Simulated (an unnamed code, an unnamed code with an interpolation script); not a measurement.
# G0W0 band structure of Si2N2O (Sinoite), part 2 of 3

G0W0 gives levels on a mesh alone; what do the bands of Si2N2O (Sinoite) look like between the points?

unnamed code; LDA, Wannier functions and G0W0, plane waves, PAW. Known limits of the many-body steps: not at the basis limit.

So far. Step 2 (LDA bands): The gap is direct, at Γ.

### 3. Wannier functions (N:2p O:2p Si:3s Si:3p) on 8×8×8

Localised functions give a small Hamiltonian that interpolates between mesh points at no cost.

This step: maximally localised Wannier functions, LDA, plane waves, PAW; PAW set soft_1.

Contents of input.yaml:

```yaml
crystal:
  lattice:
    - [4.4345, -2.7465, 0.0]
    - [4.4345, 2.7465, 0.0]
    - [0.0, 0.0, 4.849]
  atoms:
    - { symbol: Si, position: [0.3273852722, 0.0268627777, 0.7243902137] }
    - { symbol: Si, position: [0.6726147278, 0.9731372223, 0.2243902137] }
    - { symbol: Si, position: [0.9731372223, 0.6726147278, 0.7243902137] }
    - { symbol: Si, position: [0.0268627777, 0.3273852722, 0.2243902137] }
    - { symbol: "N", position: [0.3429996121, 0.0959584202, 0.3802253242] }
    - { symbol: "N", position: [0.6570003879, 0.9040415798, 0.8802253242] }
    - { symbol: "N", position: [0.9040415798, 0.6570003879, 0.3802253242] }
    - { symbol: "N", position: [0.0959584202, 0.3429996121, 0.8802253242] }
    - { symbol: O, position: [0.2077995374, 0.7922004626, 0.7747689242] }
    - { symbol: O, position: [0.7922004626, 0.2077995374, 0.2747689242] }
kpoints:
  mp_grid: { grid: [4, 4, 4] }
hamiltonian:
  xc: lda
  pseudopotentials: { kind: paw, paw: { folder: soft_1 }, xc_functional: pbe }
scf:
  occupations: { method: fixed }
  n_extra_bands: 62
output:
  wannier:
    kmesh: [8, 8, 8]
    projections:
      - { species: "N", l: p, shell: 2 }
      - { species: O, l: p, shell: 2 }
      - { species: Si, l: s, shell: 3 }
      - { species: Si, l: p, shell: 3 }
    minimise: true
    write_hr: true
    seedname: w
    conv_tol: 1.0e-06
    max_iter: 20000
    stability_check: false
    disentanglement:
      window: [-4.62, 18.79]
      frozen_window: [-4.62, 13.15]
      conv_tol: 1.0e-08
```

Started as:

```sh
> dft run input.yaml --threads 3 --pin off --max-ram 92160MiB --backend cuda --events-out ev --progress --plain --runs-dir out --devices 1 --max-vram 13GiB
```

Numbers of over 12 decimals in the logs are rounded to 6 here.

Log:

```text
[...]
GPUs: using 1 of 1 available (devices: 1).
[...]
GPU FFT provider: cuFFT
GPU libraries: cuBLAS 13.8.2, cuFFT 12.4.0, cuSOLVER 12.3.4
Crystal: 10 atoms, lattice volume = 118.115 Å³
Basis set: ecut = 420 eV, 2291 PW (Γ)
Bands: 86, of which v1, the nominal top of the filled ones, is band 24 counted from 1 (23 counted from 0)
Symmetry: 4 space group operations
[...]
k-points: 21 of 64 (time reversal used)
[...]
GPU buffer pool allocated for 46656 grid points (all kernels)
[...]
SCF iter   1: F=—  HF=-5061.958633 eV  |F-HF|=—  |Δ(HF+E_count)|=         —  Δρ=1.44e-1  dr2=2.65e1  ethr=3.10e-3  ⟨swp⟩=4.3  Hψ=6621  notcnv=0  defer=1236
[...]
SCF iter   8: F=-5053.278206 eV  HF=-5053.278206 eV  |F-HF|=1.19e-8  |Δ(HF+E_count)|=   2.86e-7  Δρ=7.62e-6  dr2=3.79e-8  ethr=2.08e-10  ⟨swp⟩=13.2  Hψ=15267  notcnv=0
SCF 1 converged in 8 iterations: F = -5053.278206 eV  dr2 = 3.79e-8
[...]
NSCF: frozen V_eff on 21 k-points
the band table was solved once the SCF had ended and its energy, with any forces and stress, was formed, with the checks that follow a solve (7126 applications of the Hamiltonian). They found nothing against the state; the energy, forces and stress were not computed again (output.eigenvalues in the input reference)
[...]
the Wannier pass solved 108 of the 512 points of its mesh, and has the states at the others by symmetry: states obtained by the crystal's operations at points that were solved too leave a residual of 2.22e-13 eV (read by the count's bands and the next), within 1.11e-5 eV
SCF converged after 8 iterations
Free energy (F): -5053.278206 eV
[...]
Internal energy: -5053.278206 eV  (E = F + TS)
E sigma→0 (E₀):  -5053.278206 eV
Fermi energy:    5.211633 eV
[...]
--- Band table (eV; the first three rows and the last of 21) ---
  k-point 0: bands = [... 20 lower, 3.4698, 4.1062, 4.3744, 5.2116, 10.1537, 11.5751, 11.6242, 12.3950, ... 58 higher]
  k-point 1: bands = [... 20 lower, 3.3815, 3.9820, 4.5920, 5.1563, 10.8349, 11.5645, 12.0077, 12.1024, ... 58 higher]
  k-point 2: bands = [... 20 lower, 3.7082, 3.7082, 4.9850, 4.9850, 10.9609, 10.9609, 11.5673, 11.5673, ... 58 higher]
  k-point 20: bands = [... 20 lower, 3.5841, 3.5841, 4.5599, 4.5599, 11.2031, 11.2031, 12.1146, 12.1146, ... 58 higher]
Wannier search: line search 1 of at most 20000: gauge-dependent spread (as the search counts it) 26.8010151 Å², largest recent change 3.7e0 Å² against conv_tol 1.0e-6 Å², 0 stops escaped
[...]
```

The job ended after 33 s (1 × NVIDIA H100 80GB HBM3 (shared by 6 runs) with 3 threads of AMD EPYC 7R13 (Zen 3), shared host; peak memory 1.5 GiB).

w.win, one line in 2:

```text
! dft wannier90 interface
! states of the run's bands (counted from 1): 1-44
num_wann  = 34
conv_tol = 1e-6
dis_win_min = -4.62
dis_froz_min = -4.62
dis_num_iter = 10000
guiding_centres = true

Ang
                   4.4345                   2.7465                      0.0
end unit_cell_cart
begin atoms_frac
Si              0.6726147278             0.9731372223             0.2243902137
Si              0.0268627777             0.3273852722             0.2243902137
N               0.6570003879             0.9040415798             0.8802253242
N               0.0959584202             0.3429996121             0.8802253242
O               0.7922004626             0.2077995374             0.2747689242
```

This step gave:

```
gauge-invariant spread     : 52.76 Å²
diagonal spread            : 0.06162 Å²
off-diagonal spread        : 6.305 Å²
total spread               : 59.12 Å²
least projectability       : 0.08321
localisation steps         : 145
disentanglement steps      : 425
r.m.s. interpolation error : 7.02e-4 eV
r.m.s. error near the gap  : 0.001093 eV
```

Near the gap the model misses directly solved bands by 1.1 meV r.m.s. and by 13 meV at most in the window tested. This tests the starting bands, not the corrections carried with them.

Wannier functions, by row:

| function | x (Å) | y (Å) | z (Å) | spread (Å²) | nearest atom | distance (Å) |
| --- | --- | --- | --- | --- | --- | --- |
| 1 | 1.957 | -0.65 | 1.866 | 1.188 | N5 | 0.038 |
| 2 | 1.928 | -0.67 | 1.836 | 1.101 | N5 | 0.022 |
| 3 | 1.961 | -0.675 | 1.811 | 1.252 | N5 | 0.037 |
| 4 | 6.912 | 0.65 | 4.291 | 1.188 | N6 | 0.038 |
| 5 | 6.941 | 0.67 | 4.26 | 1.101 | N6 | 0.022 |
| 6 | 6.908 | 0.675 | 4.235 | 1.252 | N6 | 0.037 |
| 7 | 6.912 | -0.65 | 1.866 | 1.188 | N7 | 0.038 |
| 8 | 6.941 | -0.67 | 1.836 | 1.101 | N7 | 0.022 |
| 9 | 6.908 | -0.675 | 1.811 | 1.252 | N7 | 0.037 |
| 10 | 1.957 | 0.65 | 4.291 | 1.188 | N8 | 0.038 |
| 11 | 1.928 | 0.67 | 4.26 | 1.101 | N8 | 0.022 |
| 12 | 1.961 | 0.675 | 4.235 | 1.252 | N8 | 0.037 |
| 13 | 4.435 | 1.634 | 3.776 | 0.795 | O9 | 0.035 |
| 14 | 4.435 | 1.627 | 3.741 | 0.907 | O9 | 0.027 |
| 15 | 4.434 | 1.561 | 3.757 | 0.785 | O9 | 0.044 |
| 16 | 4.435 | -1.634 | 1.351 | 0.795 | O10 | 0.035 |
| 17 | 4.434 | -1.627 | 1.317 | 0.907 | O10 | 0.027 |
| 18 | 4.434 | -1.561 | 1.332 | 0.785 | O10 | 0.044 |
| 19 | 0.957 | -0.132 | 3.031 | 2.283 | Si1 | 1.043 |
| 20 | 7.912 | 0.132 | 0.607 | 2.283 | Si2 | 1.043 |
| 21 | 7.912 | -0.132 | 3.031 | 2.283 | Si3 | 1.043 |
| 22 | 0.957 | 0.132 | 0.607 | 2.283 | Si4 | 1.043 |
| 23 | 1.497 | -0.896 | 4.371 | 2.896 | Si1 | 0.865 |
| 24 | 2.683 | -0.68 | 3.435 | 2.487 | Si1 | 1.124 |
| 25 | 1.367 | -1.794 | 2.934 | 2.33 | Si1 | 1.146 |
| 26 | 7.372 | 0.896 | 1.947 | 2.896 | Si2 | 0.865 |
| 27 | 6.186 | 0.68 | 1.011 | 2.487 | Si2 | 1.124 |
| 28 | 7.502 | 1.794 | 0.509 | 2.33 | Si2 | 1.146 |
| 29 | 7.372 | -0.896 | 4.371 | 2.896 | Si3 | 0.865 |
| 30 | 6.186 | -0.68 | 3.435 | 2.487 | Si3 | 1.124 |
| 31 | 7.502 | -1.794 | 2.934 | 2.33 | Si3 | 1.146 |
| 32 | 1.497 | 0.896 | 1.947 | 2.896 | Si4 | 0.865 |
| 33 | 2.683 | 0.68 | 1.011 | 2.487 | Si4 | 1.124 |
| 34 | 1.367 | 1.794 | 0.509 | 2.33 | Si4 | 1.146 |

Frozen up to 7.94 eV; above it the model need not follow the bands. The electronic bands at the labelled points (eV, zero at the valence-band top):

| point | band 21 | band 22 | band 23 | band 24 | band 25 | band 26 | band 27 | band 28 |
| --- | --- | --- | --- | --- | --- | --- | --- | --- |
| Γ | -1.74 | -1.11 | -0.84 | 0.00 | 4.94 | 6.36 | 6.41 | 7.18 |
| halfway | -1.94 | -1.03 | -0.62 | -0.15 | 5.84 | 5.84 | 6.90 | 7.23 |
| Y | -2.28 | -1.00 | -0.49 | -0.28 | 6.30 | 6.49 | 7.02 | 7.35 |
| halfway | -2.28 | -0.92 | -0.70 | -0.36 | 6.37 | 6.57 | 7.05 | 7.35 |
| F0 | -2.16 | -1.13 | -0.71 | -0.56 | 6.42 | 6.76 | 7.18 | 7.29 |
| jump to Δ0 | -2.16 | -1.13 | -0.71 | -0.56 | 6.42 | 6.76 | 7.18 | 7.29 |
| halfway | -1.91 | -1.23 | -0.98 | -0.21 | 5.84 | 6.43 | 6.95 | 7.44 |
| Γ | -1.74 | -1.11 | -0.84 | 0.00 | 4.94 | 6.36 | 6.41 | 7.18 |
| halfway | -1.83 | -1.23 | -0.62 | -0.06 | 5.62 | 6.35 | 6.80 | 6.89 |
| Z | -1.50 | -1.50 | -0.23 | -0.23 | 5.75 | 5.75 | 6.36 | 6.36 |
| halfway | -1.46 | -1.46 | -0.61 | -0.61 | 6.38 | 6.38 | 6.41 | 6.41 |
| B0 | -1.35 | -1.35 | -1.06 | -1.06 | 6.52 | 6.52 | 6.98 | 6.98 |
| jump to G0 | -1.35 | -1.35 | -1.06 | -1.06 | 6.52 | 6.52 | 6.98 | 6.98 |
| halfway | -1.56 | -1.56 | -0.78 | -0.78 | 6.14 | 6.14 | 6.90 | 6.90 |
| T | -1.63 | -1.63 | -0.65 | -0.65 | 5.99 | 5.99 | 6.90 | 6.90 |
| halfway | -2.09 | -1.13 | -0.56 | -0.51 | 6.57 | 6.59 | 6.76 | 7.02 |
| Y | -2.28 | -1.00 | -0.49 | -0.28 | 6.30 | 6.49 | 7.02 | 7.35 |
| jump to Γ | -1.74 | -1.11 | -0.84 | 0.00 | 4.94 | 6.36 | 6.41 | 7.18 |
| halfway | -1.87 | -1.09 | -0.89 | -0.18 | 5.68 | 6.30 | 6.83 | 7.38 |
| S | -1.89 | -1.34 | -0.73 | -0.44 | 6.69 | 6.76 | 6.91 | 6.98 |
| halfway | -1.95 | -1.25 | -0.78 | -0.53 | 6.30 | 6.37 | 6.71 | 7.28 |
| R | -1.51 | -1.51 | -0.72 | -0.72 | 6.75 | 6.75 | 6.86 | 6.86 |
| halfway | -1.53 | -1.53 | -0.45 | -0.45 | 6.12 | 6.12 | 6.47 | 6.47 |
| Z | -1.50 | -1.50 | -0.23 | -0.23 | 5.75 | 5.75 | 6.36 | 6.36 |
| halfway | -1.71 | -1.71 | -0.38 | -0.38 | 5.82 | 5.82 | 6.78 | 6.78 |
| T | -1.63 | -1.63 | -0.65 | -0.65 | 5.99 | 5.99 | 6.90 | 6.90 |

The same for Kohn-Sham, solved directly:

| point | band 21 | band 22 | band 23 | band 24 | band 25 | band 26 | band 27 | band 28 |
| --- | --- | --- | --- | --- | --- | --- | --- | --- |
| Γ | -1.74 | -1.11 | -0.84 | 0.00 | 4.94 | 6.36 | 6.41 | 7.18 |
| Y | -2.28 | -1.00 | -0.49 | -0.28 | 6.30 | 6.49 | 7.02 | 7.35 |
| F0 | -2.16 | -1.13 | -0.71 | -0.56 | 6.42 | 6.77 | 7.18 | 7.29 |
| Δ0 | -2.16 | -1.13 | -0.71 | -0.56 | 6.42 | 6.77 | 7.18 | 7.29 |
| Γ | -1.74 | -1.11 | -0.84 | 0.00 | 4.94 | 6.36 | 6.41 | 7.18 |
| Z | -1.50 | -1.50 | -0.23 | -0.23 | 5.75 | 5.75 | 6.36 | 6.36 |
| B0 | -1.35 | -1.35 | -1.06 | -1.06 | 6.52 | 6.52 | 6.98 | 6.98 |
| G0 | -1.35 | -1.35 | -1.06 | -1.06 | 6.52 | 6.52 | 6.98 | 6.98 |
| T | -1.63 | -1.63 | -0.65 | -0.65 | 5.99 | 5.99 | 6.90 | 6.90 |
| Y | -2.28 | -1.00 | -0.49 | -0.28 | 6.30 | 6.49 | 7.02 | 7.35 |
| Γ | -1.74 | -1.11 | -0.84 | 0.00 | 4.94 | 6.36 | 6.41 | 7.18 |
| S | -1.89 | -1.34 | -0.73 | -0.44 | 6.69 | 6.76 | 6.91 | 6.98 |
| R | -1.51 | -1.51 | -0.72 | -0.72 | 6.75 | 6.75 | 6.86 | 6.86 |
| Z | -1.50 | -1.50 | -0.23 | -0.23 | 5.75 | 5.75 | 6.36 | 6.36 |

### 4. G0W0 at every point of the mesh: 4×4×4 mesh, 542 empty bands, screening to 160 eV, PAW set soft_1 files

Now the one-shot GW correction: screening in the RPA, then the self-energy of the levels asked for.

This step: G0W0 on LDA, plane waves, PAW; PAW set soft_1.

input.yaml, the sections that differ from step 3:

```yaml
scf:
  occupations: { method: fixed }
gw:
  n_empty_bands: 542
  ecut_chi: 160.0
  qp_bands: [v18, c8]
  screening: { model: contour_deformation }
# crystal, kpoints, hamiltonian: as in step 3
# output: removed
```

Log:

```text
GPUs: using 1 of 1 available (devices: 1).
[...]
GPU FFT provider: cuFFT
GPU libraries: cuBLAS 13.8.2, cuFFT 12.4.0, cuSOLVER 12.3.4
Crystal: 10 atoms, lattice volume = 118.115 Å³
Basis set: ecut = 420 eV, 2291 PW (Γ)
Bands: 34, of which v1, the nominal top of the filled ones, is band 24 counted from 1 (23 counted from 0)
Symmetry: 4 space group operations
[...]
k-points: 21 of 64 (time reversal used)
[...]
GPU buffer pool allocated for 46656 grid points (all kernels)
[...]
SCF iter   1: F=—  HF=-5061.957984 eV  |F-HF|=—  |Δ(HF+E_count)|=         —  Δρ=1.44e-1  dr2=2.65e1  ethr=3.10e-3  ⟨swp⟩=5.0  Hψ=3209  notcnv=0  defer=143
[...]
SCF iter   9: F=-5053.278206 eV  HF=-5053.278206 eV  |F-HF|=9.46e-11  |Δ(HF+E_count)|=   9.08e-8  Δρ=1.55e-6  dr2=3.53e-9  ethr=2.08e-10  ⟨swp⟩=12.0  Hψ=3261  notcnv=0
SCF 1 converged in 9 iterations: F = -5053.278206 eV  dr2 = 3.53e-9
[...]
NSCF: frozen V_eff on 21 k-points, pencils in batches of 32, up to order 136
[...]
G₀W₀ screening: q 1/21
[... further progress lines ...]
[...]
SCF converged after 9 iterations
Free energy (F): -5053.278206 eV
[...]
Internal energy: -5053.278206 eV  (E = F + TS)
E sigma→0 (E₀):  -5053.278206 eV
Fermi energy:    5.211619 eV
[...]
--- Band table (eV; the first three rows and the last of 21) ---
  k-point 0: bands = [... 20 lower, 3.4698, 4.1062, 4.3744, 5.2116, 10.1537, 11.5751, 11.6242, 12.3951, ... 6 higher]
  k-point 1: bands = [... 20 lower, 3.3815, 3.9820, 4.5919, 5.1563, 10.8350, 11.5645, 12.0077, 12.1024, ... 6 higher]
  k-point 2: bands = [... 20 lower, 3.7082, 3.7082, 4.9850, 4.9850, 10.9609, 10.9609, 11.5673, 11.5673, ... 6 higher]
  k-point 20: bands = [... 20 lower, 3.5841, 3.5841, 4.5599, 4.5599, 11.2031, 11.2031, 12.1146, 12.1146, ... 6 higher]
--- G₀W₀: contour deformation, 6 samples at zero and on the imaginary axis and 4 off it, 64 q-points, 542 empty bands' worth ---
  eigenvalues of the whole cell's RPA ε∞ on this k-mesh (on a slab, of 1 + 4πα/V) = 3.0356, 3.2782, 3.4138; static W/v taken at q = 0 is 0.308586
    ik  band        ε_KS         Σx   Σc(E_QP)       V_xc       Z   E_QP_lin       E_QP  E_QP is
     0     7     -4.0150   -24.7662     5.1767   -18.0464  0.7394    -5.5884    -5.5581  root
     0     8     -3.6756   -24.7563     5.0833   -18.1573  0.7413    -5.2222    -5.1913  root
     0     9     -3.1776   -22.1936     4.7112   -16.0363  0.7409    -4.6566    -4.6237  root
     0    10     -1.0125   -22.1376     4.1445   -16.5928  0.7642    -2.4490    -2.4128  root
     0    11     -0.4773   -22.3938     4.3420   -16.5755  0.7644    -1.9926    -1.9535  root
     0    12     -0.4125   -23.0956     3.9747   -17.7385  0.7776    -1.8212    -1.7950  root
     0    13     -0.0635   -23.1137     3.8470   -17.9010  0.7809    -1.4521    -1.4292  root
     0    14      0.7192   -22.6665     3.6388   -17.7066  0.7839    -0.6220    -0.6018  root
     0    15      1.0519   -23.2033     4.1984   -17.5767  0.7738    -0.4034    -0.3762  root
     0    16      1.7533   -24.0277     4.1887   -18.4353  0.7781     0.3265     0.3497  root
     0    17      2.0625   -24.5748     4.4657   -18.6608  0.7760     0.5890     0.6143  root
     0    18      2.9354   -24.0892     3.8126   -18.9992  0.7878     1.6422     1.6580  root
     0    19      3.1210   -22.0011     3.4206   -17.3546  0.7894     1.8801     1.8951  root
     0    20      3.4460   -23.9335     3.4166   -19.3611  0.7935     2.2790     2.2903  root
[...]
20    28     12.1146    -7.5030    -4.6197   -13.5129  0.8311    13.5193    13.5048  root
    20    29     12.9028    -7.4739    -4.2791   -13.0588  0.8271    14.2223    14.2087  root
    20    30     12.9028    -7.4739    -4.2791   -13.0588  0.8271    14.2223    14.2087  root
    20    31     13.1966    -7.2348    -4.7905   -13.4236  0.8251    14.6113    14.5948  root
    20    32     13.1966    -7.2348    -4.7905   -13.4236  0.8251    14.6113    14.5948  root
```

Wall time 2.7 min (1 × NVIDIA H100 80GB HBM3 (shared by 6 runs) with 3 threads); peak memory 2 GiB; 4.7 min of CPU time.

This step gave:

```yaml
bands_summed: 566
rpa_eps_infinity_on_this_mesh_eigenvalues: 3.036, 3.278, 3.414
plane_waves_in_the_screening_matrix: 551
q_points_in_the_mesh: 64
g0w0_gap_on_the_mesh: 7.024 eV
k_of_the_valence_top: 0, 0, 0
k_of_the_conduction_bottom: 0, 0, 0
starting_gap_on_the_mesh: 4.942 eV
z_at_the_valence_top: 0.7933
z_at_the_conduction_bottom: 0.8426
least_direct_g0w0_gap_on_the_computed_points: 7.024 eV
```

The gap on the mesh goes from 4.94 eV to 7.02 eV, a correction of +2.08 eV. Between the two edge states, bare exchange in place of the xc potential would open the gap by 9.06 eV, and correlation takes back 6.97 eV.

### 5. Interpolating the corrections

A script adds the corrections, carried to the Wannier functions and back, to the LDA levels, along the path and on a 13×13×13 mesh.

- G0W0 gap over the zone: 7.024 eV
- valence top at: Γ
- conduction bottom at: Γ
- starting gap over the zone: 4.942 eV
- least direct G0W0 gap: 7.024 eV
- G0W0 gap on the mesh: 7.024 eV
- valence width, start: 9.679 eV
- valence width, G0W0: 10.10 eV
- gap by a rigid shift: 7.024 eV

(Continued in part 3 of 3.)

[Paths, hosts, dates, memory and timing lines, banners, echoed tables and standing remarks are left out of the program output.]

[Logs are printed without paths, hosts, clocks, repeated set-up lines and the standing remarks that a program may print on its own settings, such as how far it seeks lower states.]

[Runs of the session that timed out or met a known fault of the program may be left out.]

[Hosts, paths, dates, database ids (printed as entryN), source tags and the programs' standing remarks are cut or masked in the printed files.]
